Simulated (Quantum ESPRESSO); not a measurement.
# GdB6: exchange couplings by hand from total energies

Aim: get Heisenberg couplings of GdB6 from the energies of collinear orders, with pencil and paper, and test them on an order left out of the fit.

Method: PBE with U = 6 eV on Gd f (atomic projectors); plane waves with SSSP 1.3 efficiency PBE potentials, no spin-orbit coupling, in Quantum ESPRESSO 7.5.

## 1. Set-up

Symmetry: Pm-3m, No. 221, cubic system. The conventional cell has a = 4.112 Å, b = 4.112 Å, c = 4.112 Å, α = 90.00°, β = 90.00°, γ = 90.00°. Nearest to Gd lie 24 B at 3.03 Å. Nearest to B lie 6 B at 1.70 to 2.41 Å and 4 Gd at 3.03 Å. Farther neighbours are not listed.

The cell comes from the Crystallography Open Database.

## 2. The parallel order

All energies count from this run.

Contents of pw.in:

```
&CONTROL
  calculation = 'scf'
  prefix = 'pwscf'
  outdir = './tmp'
  pseudo_dir = './pseudo'
  disk_io = 'nowf'
/
&SYSTEM
  ibrav = 0
  celldm(1) = 8
  nat = 7
  ntyp = 2
  ecutwfc = 50
  ecutrho = 400
  nbnd = 31
  occupations = 'smearing'
  smearing = 'fd'
  degauss = 0.00367493
  nspin = 2
  starting_magnetization(1) = 0.3889
  starting_magnetization(2) = 0
/
&ELECTRONS
  conv_thr = 1.4d-08
  electron_maxstep = 150
  mixing_beta = 0.3
/
ATOMIC_SPECIES
Gd    157.2500 Gd.paw.z_18.atompaw.wentzcovitch.v1.2.upf
B      10.8100 b_pbe_v1.4.uspp.F.UPF
CELL_PARAMETERS alat
   0.9713192280576    0.0000000000000    0.0000000000000
   0.0000000000000    0.9713192280576    0.0000000000000
   0.0000000000000    0.0000000000000    0.9713192280576
ATOMIC_POSITIONS crystal
Gd      0.0000000000    0.0000000000    0.0000000000
B       0.2070000000    0.5000000000    0.5000000000
B       0.5000000000    0.2070000000    0.5000000000
B       0.7930000000    0.5000000000    0.5000000000
B       0.5000000000    0.7930000000    0.5000000000
B       0.5000000000    0.5000000000    0.2070000000
B       0.5000000000    0.5000000000    0.7930000000
K_POINTS automatic
8 8 8 0 0 0
HUBBARD {atomic}
U Gd-4f 6.0000
```

Command:

```bash
> OMP_NUM_THREADS=1 mpirun -n 4 pw.x -nk 4 -in pw.in > pw.out
```

Output:

```text
Program PWSCF v.7.5 starts
     [... lines left out ...]
     number of atoms/cell      =            7
     [... lines left out ...]
     number of electrons       =        36.00
     number of Kohn-Sham states=           31
     kinetic-energy cutoff     =      50.0000  Ry
     charge density cutoff     =     400.0000  Ry
     scf convergence threshold =      1.4E-08
     [... lines left out ...]
     48 Sym. Ops., with inversion, found
     [... lines left out ...]
     number of k points=    35  Fermi-Dirac smearing, width (Ry)=  0.0037
     [... lines left out ...]
     iteration # 12     ecut=    50.00 Ry     beta= 0.30
     [... lines left out ...]
     Magnetic moment per site  (integrated on atomic sphere of radius R)
     atom   1 (R=0.295)  charge= 15.4624  magn=  7.0379
     atom   2 (R=0.166)  charge=  1.3651  magn= -0.0052
     atom   3 (R=0.166)  charge=  1.3651  magn= -0.0052
     atom   4 (R=0.166)  charge=  1.3651  magn= -0.0052
     atom   5 (R=0.166)  charge=  1.3651  magn= -0.0052
     atom   6 (R=0.166)  charge=  1.3651  magn= -0.0052
     atom   7 (R=0.166)  charge=  1.3651  magn= -0.0052
     [... lines left out ...]
     Tr[ns(  1)] (up, down, total) =   7.01084  0.05127  7.06211
     [... lines left out ...]
     the Fermi energy is    12.8145 ev
!    total energy              =    -722.55066686 Ry
     estimated scf accuracy    <          3.5E-09 Ry
     smearing contrib. (-TS)   =      -0.00037822 Ry
     [... lines left out ...]
     total magnetization       =     7.06 Bohr mag/cell
     absolute magnetization    =     7.18 Bohr mag/cell
     convergence has been achieved in  12 iterations
   JOB DONE.
```

Run time: 92 s. Hardware: 4 MPI ranks of Arm Neoverse N1, shared host; peak memory 1 GiB.

Spin moment in the atom's sphere by atom:

```csv
atom,spin moment in the atom's sphere (μB)
Gd1,7.04
B2,-0.01
B3,-0.01
B4,-0.01
B5,-0.01
B6,-0.01
B7,-0.01
```

This step gave:

| Quantity | Value |
| --- | --- |
| smearing term TS | 0.005146 eV |
| magnetization | 7.062 μB |
| absolute magnetization | 7.176 μB |
| final state | ferromagnetic |

## 3. The orders used for the fit

The other orders were run with the same settings, on meshes that hold the same points. Free energies are divided by the number of Gd atoms; q is in fractions of the reciprocal vectors of the first run's cell.

| order | atoms | mesh | free energy (eV) | eV per Gd | largest moment (μB) |
| --- | --- | --- | --- | --- | --- |
| F + | 7 | 8×8×8 | -9830.8026 | -9830.8026 | 7.04 |
| AF q=(0,1/2,1/2) +- | 14 | 8×4×8 | -19661.6283 | -9830.8141 | 7.07 |
| AF q=(1/2,1/2,1/2) +- | 14 | 4×8×8 | -19661.6220 | -9830.8110 | 7.07 |

## 4. Counting neighbours

With E = −Σ J e_i·e_j over ordered pairs of unit vectors, turning a neighbour from parallel to opposed costs 2J a Gd atom. So an order lies 2 Σ n J over the parallel one, n being the opposed neighbours in each shell.

| shell | distance (Å) | neighbours | opposed in AF q=(0,1/2,1/2) +- | opposed in AF q=(1/2,1/2,1/2) +- | opposed in AF q=(0,0,1/2) +- |
| --- | --- | --- | --- | --- | --- |
| J1 | 4.11 | 6 | 4 | 6 | 2 |
| J2 | 5.82 | 12 | 8 | 0 | 8 |
| J3 | 7.12 | 8 | 0 | 8 | 8 |

Only J1 and J2 are kept.

## 5. Solving

```
2 × 4 × J1 + 2 × 8 × J2 = -11.5 meV    (AF q=(0,1/2,1/2) +-)
2 × 6 × J1 = -8.4 meV    (AF q=(1/2,1/2,1/2) +-)
J1 = -0.70 meV
J2 = -0.37 meV
```

## 6. The test

The couplings now give the orders that were left out:

```
2 × 2 × (-0.70) + 2 × 8 × (-0.37) = -8.7 meV    (AF q=(0,0,1/2) +-)
```

The runs themselves:

```csv
order,atoms,mesh,free energy (eV),eV per Gd,largest moment (μB),over the parallel order (meV),foretold (meV)
"AF q=(0,0,1/2) +-",14,8×8×4,-19661.6231,-9830.8116,7.07,-8.9,-8.7
```

## 7. Summary of results

| Item | Value |
| --- | --- |
| J1 (Gd–Gd at 4.11 Å) | -0.7 meV |
| J2 (Gd–Gd at 5.82 Å) | -0.37 meV |
| largest miss on the orders left out | 0.18 meV |

What this shows: The model misses the order left out by 0.18 meV, 1.6 % of the largest energy difference, so it holds on this test. The largest moment changes by 0.50 % between the orders. Shells that were dropped are folded into the couplings or show in the miss. The 4f shell is half filled, so the spin-only picture is fair.

[Logs and program files are shortened in this print: banners, set-up blocks, solver, clock and traceback lines can be left out without a mark of their own.]

[Logs are printed without paths, hosts, clocks, repeated set-up lines and the standing remarks that a program may print on its own settings, such as how far it seeks lower states.]

[Hosts, paths, dates, database ids (printed as entryN), source tags and the programs' standing remarks are cut or masked in the printed files.]

[Where a cell is said to come from a database of computed structures, the database is the Materials Project.]
